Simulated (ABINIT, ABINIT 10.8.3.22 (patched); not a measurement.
# How the form of the self-energy moves the gap of Ba2H3I (P-3m1)

Wanted: the gap of Ba2H3I (P-3m1) under several approximations, with cost.

Main program and level: ABINIT 10.8.3.22 (patched build); LDA and many-body steps on it, plane waves.

### 1. Starting point

The structure is trigonal, space group P-3m1 (No. 164). The conventional cell has a = 4.536 Å, b = 4.536 Å, c = 8.120 Å, α = 90.00°, β = 90.00°, γ = 120.00°. Ba has 7 H at 2.64 to 3.02 Å and 3 I at 3.66 Å nearest. Nearest to H lie 4 Ba at 2.64 to 2.67 Å. Nearest to H lie 6 H at 2.87 Å and 6 Ba at 3.02 Å. Nearest to I lie 6 Ba at 3.66 Å. Farther neighbours and most contacts between anions are not listed.

The cell and positions are those that the Materials Project relaxed with its own functionals (PBE, PBE+U or r2SCAN), kept fixed. Spin-orbit coupling is left out unless a step names it.

### 2. Empty states on the mesh, 3×3×1 mesh, 136 bands

This step: ABINIT 10.8.3.22 (patched build); DFT, LDA, plane waves, norm-conserving pseudopotentials.

The sums over transitions need many empty states on a uniform mesh; this step solves for them.

run.abi reads:

```
acell 3*1.0 Angstrom
rprim 
  4.536403231722 0.000000000020 0.000000000000
  -2.268201615878 3.928640440471 0.000000000000
  0.000000000000 0.000000000000 8.119554120000
ntypat 3
znucl 56 1 53
natom 6
typat 1 1 2 2 2 3
xred 
  0.666666666667 0.333333333333 0.684719380000
  0.333333333333 0.666666666667 0.315280620000
  0.666666666667 0.333333333333 0.356100520000
  0.333333333333 0.666666666667 0.643899480000
  0.000000000000 0.000000000000 0.500000000000
  0.000000000000 0.000000000000 0.000000000000
pp_dirpath "pseudos"
pseudos "Ba.upf, H.upf, I.upf"
ecut 31
ngkpt 3 3 1
nshiftk 1
shiftk 0 0 0
kptopt 1
chksymbreak 0
iscf -2
irdden 1
istwfk *1
nband 136
nbdbuf 12
tolwfr 1e-09
nstep 60
prtvol 0
indata_prefix "in"
outdata_prefix "out"
tmpdata_prefix "tmp"
```

Launch:

```sh
$ abinit run.abi > log
```

Numbers of over 12 decimals in the logs are rounded to 6 here.

What it wrote:

```text
.Version 10.8.3.22 of ABINIT. v10.8.2 released Aug 2026.

 Symmetries : space group P-3 m 1 (#164); Bravais hP (primitive hexag.)
[... echo of the input left out ...]
== DATASET  1 ==================================================================
-   mpi_nproc: 1, omp_nthreads: -1 (-1 if OMP is not activated)

--- !DatasetInfo
iteration_state: {dtset: 1, }
dimensions: {natom: 6, nkpt: 3, mband: 136, nsppol: 1, nspinor: 1, nspden: 1, mpw: 8061, }
cutoff_energies: {ecut:  31.0, pawecutdg:  -1.0, }
[...]
1.56247    1.57665    1.58090    1.59016    1.61974    1.61974    1.63605    1.63605
   1.63635    1.65489    1.69497    1.71604    1.71609    1.73958    1.74208    1.75008
 prteigrs : prtvol=0 or 1, do not print more k-points.

== END DATASET(S) ==============================================================
================================================================================

 -outvars: echo values of variables after computation  --------
            nband         136
             nkpt           3
          spgroup         164
 [... the other variables as echoed above ...]

 Calculation completed.
```

Wall time 1.9 min (1 MPI rank of Arm Neoverse V1, shared host); peak memory 0.13 GiB.

This step gave:

- gap: 2.309 eV
- k of the valence top: 0, 0, 0
- k of the conduction bottom: 0.3333, 0.3333, 0
- least direct gap: 2.472 eV
- k points computed: 3
- lowest point of the top converged band, above the valence top: 39.38 eV

On this mesh the gap is 2.309 eV.

The density comes from a self-consistent run that is not shown.

### 3. Screening, 3×3×1 mesh, 124 bands, screening to 122.5 eV

The RPA dielectric matrix is built and inverted for each q.

This step: RPA screening on LDA, plane waves, norm-conserving pseudopotentials.

run.abi: that of step 2 with these lines changed.

```diff
@@ -24,10 +24,11 @@
 chksymbreak 0
-iscf -2
-irdden 1
 istwfk *1
-nband 136
-nbdbuf 12
-tolwfr 1e-09
-nstep 60
-prtvol 0
+occopt 1
+irdwfk 1
+optdriver 3
+nband 124
+ecuteps 4.5
+inclvkb 2
+awtr 1
+symchi 1
 indata_prefix "in"
```

Launch:

```sh
$ abinit run.abi > log
```

What it wrote:

```text
.Version 10.8.3.22 of ABINIT. v10.8.2 released Aug 2026.

 Symmetries : space group P-3 m 1 (#164); Bravais hP (primitive hexag.)
[... echo of the input left out ...]
== DATASET  1 ==================================================================
-   mpi_nproc: 1, omp_nthreads: -1 (-1 if OMP is not activated)

--- !DatasetInfo
iteration_state: {dtset: 1, }
dimensions: {natom: 6, nkpt: 3, mband: 124, nsppol: 1, nspinor: 1, nspden: 1, mpw: 8061, }
cutoff_energies: {ecut:  31.0, pawecutdg:  -1.0, }
electrons: {nelect:   3.00000000E+01, charge:   0.00000000E+00, occopt:   1.00000000E+00, tsmear:   1.00000000E-02, }

 SCREENING: Calculation of the susceptibility and dielectric matrices

 Based on a program developped by R.W. Godby, V. Olevano, G. Onida, and L. Reining.
 Incorporated in ABINIT by V. Olevano, G.-M. Rignanese, and M. Torrent.
.Using double precision arithmetic ; gwpc =  8

[... cell and pseudopotentials left out ...]
--------------------------------------------------------------------------------

 ==== K-mesh for the wavefunctions ====
 Number of points in the irreducible wedge :     3
[... list of points left out ...]
 Together with 12 symmetry operations and time-reversal symmetry
 yields     9 points in the full Brillouin Zone.

 ==== Q-mesh for the screening function ====
 Number of points in the irreducible wedge :     3
[... list of points left out ...]
 Together with 12 symmetry operations and time-reversal symmetry
 yields     9 points in the full Brillouin Zone.

 setmesh: FFT mesh size selected  =    25x   25x   54
          total number of points  =        33750

 vcoul_init : cutoff-mode = AUXILIARY_FUNCTION
 q-points for optical limit:   1
     1)      0.000010    0.000020    0.000030

- screening: taking advantage of time-reversal symmetry
- Maximum band index for partially occupied states nbvw = 15
- Remaining bands to be divided among processors   nbcw = 109
- Number of bands treated by each node ~109

 Number of electrons calculated from density =   30.0000; Expected =   30.0000
 average of density, n =  0.030721
 r_s =    1.9807
 omega_plasma =   16.9073 [eV]

 calculating chi0 at frequencies [eV] :
  1    0.000000E+00    0.000000E+00
  2    0.000000E+00    1.690732E+01

--------------------------------------------------------------------------------
  q-point number  1        q = ( 0.000000, 0.000000, 0.000000) [r.l.u.]
--------------------------------------------------------------------------------
[... chi0 elements left out ...]
 For q-point:  0.000010 0.000020 0.000030
  dielectric constant =   4.9531
  dielectric constant without local fields =   5.6632

  Average fulfillment of the sum rule on Im[epsilon] for q-point    1 :     86.83  [%]
[... wings left out ...]
  q-point number  2        q = ( 0.333333, 0.000000, 0.000000) [r.l.u.]
--------------------------------------------------------------------------------
[... chi0 elements left out ...]
  Average fulfillment of the sum rule on Im[epsilon] for q-point    2 :     91.09  [%]

 [... 1 further q-points ...]
```

Run time: 47 s. Hardware: 1 MPI rank; peak memory 0.35 GiB.

This step gave:

* ε∞ with local fields, on this mesh, along the program's q direction: 4.953
* the same without local fields: 5.663
* plasma frequency: 16.91 eV
* plane waves in the screening matrix: 429

Local fields lower ε∞ by 13 %. On a Γ-centred mesh this coarse the value itself is usually too large, while a short band sum pulls it down.

### 4. G0W0, Godby-Needs plasmon pole

The self-energy is evaluated for the states that the input lists, and the levels follow from it, in one-shot runs by the linearised quasiparticle equation.

This step: G0W0 on LDA, plane waves, norm-conserving pseudopotentials.

run.abi: that of step 3 with these lines changed.

```diff
@@ -27,8 +27,17 @@
 irdwfk 1
-optdriver 3
+optdriver 4
 nband 124
+gwcalctyp 0
+ecutsigx 31
+symsigma 1
+nkptgw 2
+kptgw 
+  0.0000000000 0.0000000000 0.0000000000
+  0.3333333333 0.3333333333 0.0000000000
+bdgw 
+  14 18
+  14 17
 ecuteps 4.5
-inclvkb 2
-awtr 1
-symchi 1
+irdscr 1
+ppmodel 1
 indata_prefix "in"
```

Launch:

```sh
$ abinit run.abi > log
```

What it wrote:

```text
.Version 10.8.3.22 of ABINIT. v10.8.2 released Aug 2026.

 Symmetries : space group P-3 m 1 (#164); Bravais hP (primitive hexag.)
[... echo of the input left out ...]
== DATASET  1 ==================================================================
-   mpi_nproc: 1, omp_nthreads: -1 (-1 if OMP is not activated)

--- !DatasetInfo
iteration_state: {dtset: 1, }
dimensions: {natom: 6, nkpt: 3, mband: 124, nsppol: 1, nspinor: 1, nspden: 1, mpw: 8061, }
cutoff_energies: {ecut:  31.0, pawecutdg:  -1.0, }
electrons: {nelect:   3.00000000E+01, charge:   0.00000000E+00, occopt:   1.00000000E+00, tsmear:   1.00000000E-02, }

 SIGMA: Calculation of the GW corrections

 Based on a program developped by R.W. Godby, V. Olevano, G. Onida, and L. Reining.
 Incorporated in ABINIT by V. Olevano, G.-M. Rignanese, and M. Torrent.
.Using double precision arithmetic ; gwpc =  8

[... cell and pseudopotentials left out ...]
--------------------------------------------------------------------------------

 ==== K-mesh for the wavefunctions ====
 Number of points in the irreducible wedge :     3
[... list of points left out ...]
 Together with 12 symmetry operations and time-reversal symmetry
 yields     9 points in the full Brillouin Zone.

 ==== Q-mesh for screening function ====
 Number of points in the irreducible wedge :     3
[... list of points left out ...]
 Together with 12 symmetry operations and time-reversal symmetry
 yields     9 points in the full Brillouin Zone.

 vcoul_init : cutoff-mode = AUXILIARY_FUNCTION
 q-points for optical limit:   1
     1)      0.000010    0.000020    0.000030
 setmesh: FFT mesh size selected  =    40x   40x   80
          total number of points  =       128000

 Number of electrons calculated from density =   30.0000; Expected =   30.0000
 average of density, n =  0.030721
 r_s =    1.9807
 omega_plasma =   16.9073 [eV]

 === KS Band Gaps ===
  >>>> For spin  1
   Minimum direct gap =   2.4719 [eV], located at k-point      :   0.0000  0.0000  0.0000
   Fundamental gap    =   2.3089 [eV], Top of valence bands at :   0.0000  0.0000  0.0000
                                       Bottom of conduction at :   0.3333  0.3333  0.0000
 SIGMA fundamental parameters:
 PLASMON POLE MODEL  1
 number of plane-waves for SigmaX                 8055
 number of plane-waves for SigmaC and W            429
 number of plane-waves for wavefunctions          8055
 number of bands                                   124
 number of independent spin polarizations            1
 number of spinorial components                      1
 number of k-points in IBZ                           3
 number of q-points in IBZ                           3
 number of symmetry operations                      12
 number of k-points in BZ                            9
 number of q-points in BZ                            9
 number of frequencies for dSigma/dE                 9
 frequency step for dSigma/dE [eV]                0.25
 number of omega for Sigma on real axis              0
 max omega for Sigma on real axis  [eV]           0.00
 zcut for avoiding poles [eV]                     0.10

 EPSILON^-1 parameters (SCR file):
 dimension of the eps^-1 matrix on file            429
 dimension of the eps^-1 matrix used               429
 number of plane-waves for wavefunctions          8055
 number of bands                                   124
 number of q-points in IBZ                           3
 number of frequencies                               2
 number of real frequencies                          1
 number of imag frequencies                          1

 matrix elements of self-energy operator (all in [eV])

 Perturbative Calculation

--- !SelfEnergy_ee
iteration_state: {dtset: 1, }
kpoint     : [   0.000,    0.000,    0.000, ]
spin       : 1
KS_gap     :    2.472
QP_gap     :    4.007
Delta_QP_KS:    1.535
data: !SigmaeeData |
     Band     E0 <VxcDFT>   SigX SigC(E0)      Z dSigC/dE  Sig(E)    E-E0       E
       14   1.709 -10.744 -13.929   2.231   0.772  -0.295 -11.481  -0.737   0.972
       15   3.886 -10.469 -13.064   1.705   0.775  -0.291 -11.159  -0.689   3.197
       16   6.358  -8.401  -3.923  -3.447   0.819  -0.221  -7.556   0.845   7.204
       17   6.437  -9.533  -4.745  -3.527   0.813  -0.231  -8.509   1.025   7.461
       18   6.437  -9.533  -4.745  -3.527   0.813  -0.231  -8.509   1.025   7.461

--- !SelfEnergy_ee
iteration_state: {dtset: 1, }
kpoint     : [   0.333,    0.333,    0.000, ]
spin       : 1
KS_gap     :    4.127
QP_gap     :    5.807
Delta_QP_KS:    1.680
data: !SigmaeeData |
     Band     E0 <VxcDFT>   SigX SigC(E0)      Z dSigC/dE  Sig(E)    E-E0       E
       14   2.068 -10.852 -14.136   2.302   0.771  -0.297 -11.609  -0.757   1.311
       15   2.068 -10.852 -14.136   2.302   0.771  -0.297 -11.609  -0.757   1.311
       16   6.195  -8.824  -4.202  -3.489   0.815  -0.227  -7.901   0.923   7.118
       17   6.195  -8.824  -4.202  -3.489   0.815  -0.227  -7.901   0.923   7.118

== END DATASET(S) ==============================================================
================================================================================

 -outvars: echo values of variables after computation  --------
           etotal      0.0000000000E+00
            nband         124
             nkpt           3
          spgroup         164
 [... the other variables as echoed above ...]

 Calculation completed.
```

Wall time 38 s (1 MPI rank); peak memory 0.35 GiB.

Numbers from this step:

```
G0W0 gap on the points computed              : 3.921 eV
starting gap on the mesh                     : 2.309 eV
k of the valence top                         : 0, 0, 0
k of the conduction bottom                   : 0.3333, 0.3333, 0
Z at the valence top                         : 0.775
Z at the conduction bottom                   : 0.815
least direct G0W0 gap on the computed points : 4.007 eV
```

The gap on the mesh goes from 2.31 eV to 3.92 eV, a correction of +1.61 eV.

### 5. G0W0, Hybertsen-Louie plasmon pole

run.abi: that of step 4 with these lines changed.

```diff
@@ -41,3 +41,3 @@
 irdscr 1
-ppmodel 1
+ppmodel 2
 indata_prefix "in"
```

Launch:

```sh
$ abinit run.abi > log
```

What it wrote:

```text
.Version 10.8.3.22 of ABINIT. v10.8.2 released Aug 2026.

 Symmetries : space group P-3 m 1 (#164); Bravais hP (primitive hexag.)
[... echo of the input left out ...]
== DATASET  1 ==================================================================
-   mpi_nproc: 1, omp_nthreads: -1 (-1 if OMP is not activated)

--- !DatasetInfo
iteration_state: {dtset: 1, }
dimensions: {natom: 6, nkpt: 3, mband: 124, nsppol: 1, nspinor: 1, nspden: 1, mpw: 8061, }
cutoff_energies: {ecut:  31.0, pawecutdg:  -1.0, }
electrons: {nelect:   3.00000000E+01, charge:   0.00000000E+00, occopt:   1.00000000E+00, tsmear:   1.00000000E-02, }

 SIGMA: Calculation of the GW corrections

 Based on a program developped by R.W. Godby, V. Olevano, G. Onida, and L. Reining.
 Incorporated in ABINIT by V. Olevano, G.-M. Rignanese, and M. Torrent.
.Using double precision arithmetic ; gwpc =  8

[... cell and pseudopotentials left out ...]
--------------------------------------------------------------------------------

 ==== K-mesh for the wavefunctions ====
 Number of points in the irreducible wedge :     3
[... list of points left out ...]
 Together with 12 symmetry operations and time-reversal symmetry
 yields     9 points in the full Brillouin Zone.

 ==== Q-mesh for screening function ====
 Number of points in the irreducible wedge :     3
[... list of points left out ...]
 Together with 12 symmetry operations and time-reversal symmetry
 yields     9 points in the full Brillouin Zone.

 vcoul_init : cutoff-mode = AUXILIARY_FUNCTION
 q-points for optical limit:   1
     1)      0.000010    0.000020    0.000030
 setmesh: FFT mesh size selected  =    40x   40x   80
          total number of points  =       128000

 Number of electrons calculated from density =   30.0000; Expected =   30.0000
[...]
number of omega for Sigma on real axis              0
 max omega for Sigma on real axis  [eV]           0.00
 zcut for avoiding poles [eV]                     0.10

 EPSILON^-1 parameters (SCR file):
 dimension of the eps^-1 matrix on file            429
 dimension of the eps^-1 matrix used               429
 number of plane-waves for wavefunctions          8055
 number of bands                                   124
 number of q-points in IBZ                           3
 number of frequencies                               2
 number of real frequencies                          1
 number of imag frequencies                          1

 matrix elements of self-energy operator (all in [eV])

 Perturbative Calculation

--- !SelfEnergy_ee
iteration_state: {dtset: 1, }
kpoint     : [   0.000,    0.000,    0.000, ]
spin       : 1
KS_gap     :    2.472
QP_gap     :    4.083
Delta_QP_KS:    1.611
data: !SigmaeeData |
     Band     E0 <VxcDFT>   SigX SigC(E0)      Z dSigC/dE  Sig(E)    E-E0       E
       14   1.709 -10.744 -13.929   1.970   0.809  -0.236 -11.726  -0.982   0.727
       15   3.886 -10.469 -13.064   1.478   0.809  -0.237 -11.373  -0.903   2.983
       16   6.358  -8.401  -3.923  -3.636   0.840  -0.190  -7.694   0.707   7.066
[...]
--- !SelfEnergy_ee
iteration_state: {dtset: 1, }
kpoint     : [   0.333,    0.333,    0.000, ]
spin       : 1
KS_gap     :    4.127
QP_gap     :    5.945
Delta_QP_KS:    1.818
data: !SigmaeeData |
     Band     E0 <VxcDFT>   SigX SigC(E0)      Z dSigC/dE  Sig(E)    E-E0       E
[...]
16   6.195  -8.824  -4.202  -3.654   0.839  -0.192  -8.012   0.812   7.007
       17   6.195  -8.824  -4.202  -3.654   0.839  -0.192  -8.012   0.812   7.007

== END DATASET(S) ==============================================================
================================================================================

 -outvars: echo values of variables after computation  --------
           etotal      0.0000000000E+00
            nband         124
             nkpt           3
          spgroup         164
 [... the other variables as echoed above ...]

 Calculation completed.
```

Wall time 36 s (1 MPI rank); peak memory 0.35 GiB.

This step gave:

```
G0W0 gap on the points computed              : 4.024 eV
starting gap on the mesh                     : 2.309 eV
k of the valence top                         : 0, 0, 0
k of the conduction bottom                   : 0.3333, 0.3333, 0
Z at the valence top                         : 0.809
Z at the conduction bottom                   : 0.839
least direct G0W0 gap on the computed points : 4.083 eV
```

Against G0W0 in ABINIT (3×3×1 mesh, 124 bands, screening to 122.5 eV, Godby-Needs plasmon pole), the gap moves by +0.103 eV.

### 6. G0W0, von der Linden-Horsch plasmon pole

run.abi: that of step 5 with these lines changed.

```diff
@@ -41,3 +41,3 @@
 irdscr 1
-ppmodel 2
+ppmodel 3
 indata_prefix "in"
```

Launch:

```sh
$ abinit run.abi > log
```

What it wrote:

```text
.Version 10.8.3.22 of ABINIT. v10.8.2 released Aug 2026.

 Symmetries : space group P-3 m 1 (#164); Bravais hP (primitive hexag.)
[... echo of the input left out ...]
== DATASET  1 ==================================================================
-   mpi_nproc: 1, omp_nthreads: -1 (-1 if OMP is not activated)

--- !DatasetInfo
iteration_state: {dtset: 1, }
dimensions: {natom: 6, nkpt: 3, mband: 124, nsppol: 1, nspinor: 1, nspden: 1, mpw: 8061, }
cutoff_energies: {ecut:  31.0, pawecutdg:  -1.0, }
[...]
Band     E0 <VxcDFT>   SigX SigC(E0)      Z dSigC/dE  Sig(E)    E-E0       E
[...]
16   6.195  -8.824  -4.202  -3.722   0.848  -0.180  -8.061   0.763   6.958
       17   6.195  -8.824  -4.202  -3.722   0.848  -0.180  -8.061   0.763   6.958

== END DATASET(S) ==============================================================
================================================================================

 -outvars: echo values of variables after computation  --------
           etotal      0.0000000000E+00
            nband         124
             nkpt           3
          spgroup         164
 [... the other variables as echoed above ...]

 Calculation completed.
```

Wall time 13 s (1 MPI rank); peak memory 0.34 GiB.

Numbers from this step:

```yaml
g0w0_gap_on_the_points_computed: 4.014 eV
starting_gap_on_the_mesh: 2.309 eV
k_of_the_valence_top: 0, 0, 0
k_of_the_conduction_bottom: 0.3333, 0.3333, 0
least_direct_g0w0_gap_on_the_computed_points: 4.117 eV
```

Against G0W0 in ABINIT (3×3×1 mesh, 124 bands, screening to 122.5 eV, Godby-Needs plasmon pole), the gap moves by +0.093 eV.

(Part 1 of 3 ends here.)

[Paths, hosts, dates, memory and timing lines, banners, echoed tables and standing remarks are left out of the program output.]

[Logs are printed without paths, hosts, clocks, repeated set-up lines and the standing remarks that a program may print on its own settings, such as how far it seeks lower states.]

[Runs of the session that timed out or met a known fault of the program may be left out.]

[Hosts, paths, dates, database ids (printed as entryN), source tags and the programs' standing remarks are cut or masked in the printed files.]

[G0W0 gaps are taken among the corrected bands and points alone; a level outside them can change the order at an edge.]

[Where the unnamed code stands beside ABINIT at settings called matched, ABINIT's density can come from a denser mesh and the files from another edition; pairs whose starting gaps differed by over 0.03 eV were left out, so agreement reads better than it is.]
